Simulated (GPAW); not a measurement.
**GeS2 (P4_2/nmc): G0W0 on several meshes in GPAW**

Aim: the GW shift of GeS2 (P4_2/nmc) against the k mesh.

Calculated with GPAW 26.7.0; LDA and many-body steps on it, plane waves.

Most raw output is cut from this account.

## (1) Starting point

Symmetry: P4_2/nmc, No. 137, tetragonal system. The conventional cell has a = 3.487 Å, b = 3.487 Å, c = 11.380 Å, α = 90.00°, β = 90.00°, γ = 90.00°. Nearest to Ge lie 4 S at 2.24 Å. Nearest to S lie 2 Ge at 2.24 Å. Farther neighbours and most contacts between anions are not listed.

As a file:

```cif
data_structure
_symmetry_space_group_name_H-M 'P 1'
_symmetry_Int_Tables_number 1
_cell_length_a 3.4873
_cell_length_b 3.4873
_cell_length_c 11.3804
_cell_angle_alpha 90.000
_cell_angle_beta 90.000
_cell_angle_gamma 90.000
_cell_volume 138.40
loop_
_atom_site_label
_atom_site_type_symbol
_atom_site_fract_x
_atom_site_fract_y
_atom_site_fract_z
_atom_site_occupancy
Ge1 Ge 0.00000 0.00000 0.50000 1
Ge2 Ge 0.50000 0.50000 0.00000 1
S3 S 0.00000 0.50000 0.87654 1
S4 S 0.00000 0.50000 0.37654 1
S5 S 0.50000 0.00000 0.62346 1
S6 S 0.50000 0.00000 0.12346 1
```

The cell and positions are those that the Materials Project relaxed with its own functionals (PBE, PBE+U or r2SCAN), kept fixed.

## (2) Empty states on the mesh, 4×4×1 mesh, 475 bands

This step: GPAW 26.7.0; DFT, LDA, plane waves, PAW.

The sums over transitions need many empty states on a uniform mesh; this step solves for them.

Contents of run.py:

```python
import json
import numpy as np
from gpaw.mpi import world
from gpaw import GPAW

calc = GPAW('gs.gpw').fixed_density(kpts={'size': (4, 4, 1), 'gamma': True},
    parallel={'domain': 1, 'band': 1},
    txt='nscf.txt')
calc.diagonalize_full_hamiltonian(nbands=475)
calc.write('full.gpw', mode='all')
res = {}
kpts = calc.get_ibz_k_points()
res['kpts'] = kpts
res['eigenvalues'] = [calc.get_eigenvalues(kpt=k) for k in range(len(kpts))]
res['n_electrons'] = calc.get_number_of_electrons()

if world.rank == 0:
    with open('result.json', 'w') as f:
        json.dump(res, f, default=lambda x: x.tolist())
```

Started as:

```console
> mpirun -n 4 gpaw python run.py
```

Wall time 46 s (4 MPI ranks of Arm Neoverse V2, shared host); peak memory 3 GiB.

Numbers from this step:

```yaml
gap: 0.9066 eV
k_of_the_valence_top: 0.5, 0, 0
k_of_the_conduction_bottom: 0, 0, 0
least_direct_gap: 1.163 eV
k_points_computed: 6
lowest_point_of_the_top_converged_band_above_the_valence_top: 119.0080 eV
```

On this mesh the gap is 0.907 eV.

## (3) 4×4×1

G0W0 replaces the xc potential by the self-energy, built once from these orbitals. Only a window of levels is corrected, while the sums run over the empty bands that the input names.

This step: G0W0 on LDA, plane waves, PAW.

Contents of run.py:

```python
import json
import numpy as np
from gpaw.mpi import world
from gpaw.response.g0w0 import G0W0

gw = G0W0('full.gpw',
    filename='gw',
    kpts=[0, 3],
    bands=(14, 18),
    ecut=39,
    nbands=76,
    integrate_gamma='WS',
    ppa=True)
gw.calculate()
res = {mode: {k: v for k, v in r.items() if k != 'sigma_eskwn'}
       for mode, r in gw.all_results.items()}

if world.rank == 0:
    with open('result.json', 'w') as f:
        json.dump(res, f, default=lambda x: x.tolist())
```

Started as:

```console
> mpirun -n 4 gpaw python run.py
```

Run time: 9.4 s. Hardware: 4 MPI ranks; peak memory 1.1 GiB.

Numbers from this step:

| Property | Result |
| --- | --- |
| G0W0 gap on the points computed | 2.366 eV |
| least direct G0W0 gap on the computed points | 2.596 eV |
| Z at the valence top | 0.7816 |
| Z at the conduction bottom | 0.8078 |
| starting gap on the mesh | 0.9066 eV |
| k of the valence top | 0.5, 0, 0 |
| k of the conduction bottom | 0, 0, 0 |

The gap on the mesh goes from 0.91 eV to 2.37 eV, a correction of +1.46 eV.

## (4) Empty states on the mesh, 6×6×2 mesh, 86 bands

This step: DFT, LDA, plane waves, PAW.

Contents of run.py:

```python
import json
import numpy as np
from gpaw.mpi import world
from gpaw import GPAW

calc = GPAW('gs.gpw').fixed_density(kpts={'size': (6, 6, 2), 'gamma': True},
    nbands=100,
    convergence={'bands': 86},
    txt='nscf.txt')
calc.write('full.gpw', mode='all')
res = {}
kpts = calc.get_ibz_k_points()
res['kpts'] = kpts
res['eigenvalues'] = [calc.get_eigenvalues(kpt=k) for k in range(len(kpts))]
res['n_electrons'] = calc.get_number_of_electrons()

if world.rank == 0:
    with open('result.json', 'w') as f:
        json.dump(res, f, default=lambda x: x.tolist())
```

Started as:

```console
> mpirun -n 4 gpaw python run.py
```

Elapsed: 31 s, on 4 MPI ranks; peak memory 0.89 GiB.

Numbers from this step:

```
gap                                                           : 0.9066 eV
k of the valence top                                          : 0.5, 0, 0
k of the conduction bottom                                    : 0, 0, 0
least direct gap                                              : 1.163 eV
k points computed                                             : 20
lowest point of the top converged band, above the valence top : 29.32 eV
```

On this mesh the gap is 0.907 eV.

## (5) 6×6×2

This step: G0W0 on LDA, plane waves, PAW.

Contents of run.py:

```python
import json
import numpy as np
from gpaw.mpi import world
from gpaw.response.g0w0 import G0W0

gw = G0W0('full.gpw',
    filename='gw',
    kpts=[0, 12],
    bands=(14, 18),
    ecut=39,
    nbands=76,
    integrate_gamma='WS',
    ppa=True)
gw.calculate()
res = {mode: {k: v for k, v in r.items() if k != 'sigma_eskwn'}
       for mode, r in gw.all_results.items()}

if world.rank == 0:
    with open('result.json', 'w') as f:
        json.dump(res, f, default=lambda x: x.tolist())
```

Started as:

```console
> mpirun -n 4 gpaw python run.py
```

Elapsed: 64 s, on 4 MPI ranks; peak memory 1.4 GiB; 4.3 min of CPU time.

Numbers from this step:

```
G0W0 gap on the points computed              : 2.372 eV
least direct G0W0 gap on the computed points : 2.600 eV
Z at the valence top                         : 0.7826
Z at the conduction bottom                   : 0.8103
starting gap on the mesh                     : 0.9066 eV
k of the valence top                         : 0.5, 0, 0
k of the conduction bottom                   : 0, 0, 0
```

Against G0W0 in GPAW (4×4×1 mesh, 76 bands, screening to 39 eV, Godby-Needs plasmon pole), the gap moves by +0.006 eV.

## (6) The runs together

Times are wall times on 4 MPI ranks of Arm Neoverse V2, shared host, good to a factor of about two.

```csv
run,mesh,bands,screening cutoff (eV),DFT gap (eV),gap on the mesh (eV),direct (eV),time
4×4×1,4×4×1,76,39,0.907,2.366,2.596,9.4 s
6×6×2,6×6×2,76,39,0.907,2.372,2.600,64 s
```

## (7) Summary of results

```yaml
4x4x1: 2.366 eV
6x6x2: 2.372 eV
known_limits: not at the basis limit; no spin-orbit coupling; coarse k mesh
```

6×6×2: +0.006 eV against 4×4×1. Bands and cutoff are finite, so the gap is not at the basis limit. The miss can reach some tenths of an eV and take either sign; the mesh is an error of its own. These stock PAW sets were not made for GW; the filled d or f shell of Ge lies in the frozen core, which bears on start and correction. In the G0W0 runs levels were corrected at 2 k points alone, so a gap called «on the mesh» is the least over those, and an edge elsewhere would be missed. The 4×4×1 mesh is coarse for this cell, which bears on the long-range parts of exchange and screening. Mesh or cutoff lie under what a gap needs, so these runs test behaviour and cost; their gaps are not to be quoted. The many-body steps are scalar-relativistic: spin-orbit coupling is not in them.

[Paths, hosts, dates, memory and timing lines, banners, echoed tables and standing remarks are left out of the program output.]

[Logs are printed without paths, hosts, clocks, repeated set-up lines and the standing remarks that a program may print on its own settings, such as how far it seeks lower states.]

[Runs of the session that timed out or met a known fault of the program may be left out.]

[Hosts, paths, dates, database ids (printed as entryN), source tags and the programs' standing remarks are cut or masked in the printed files.]
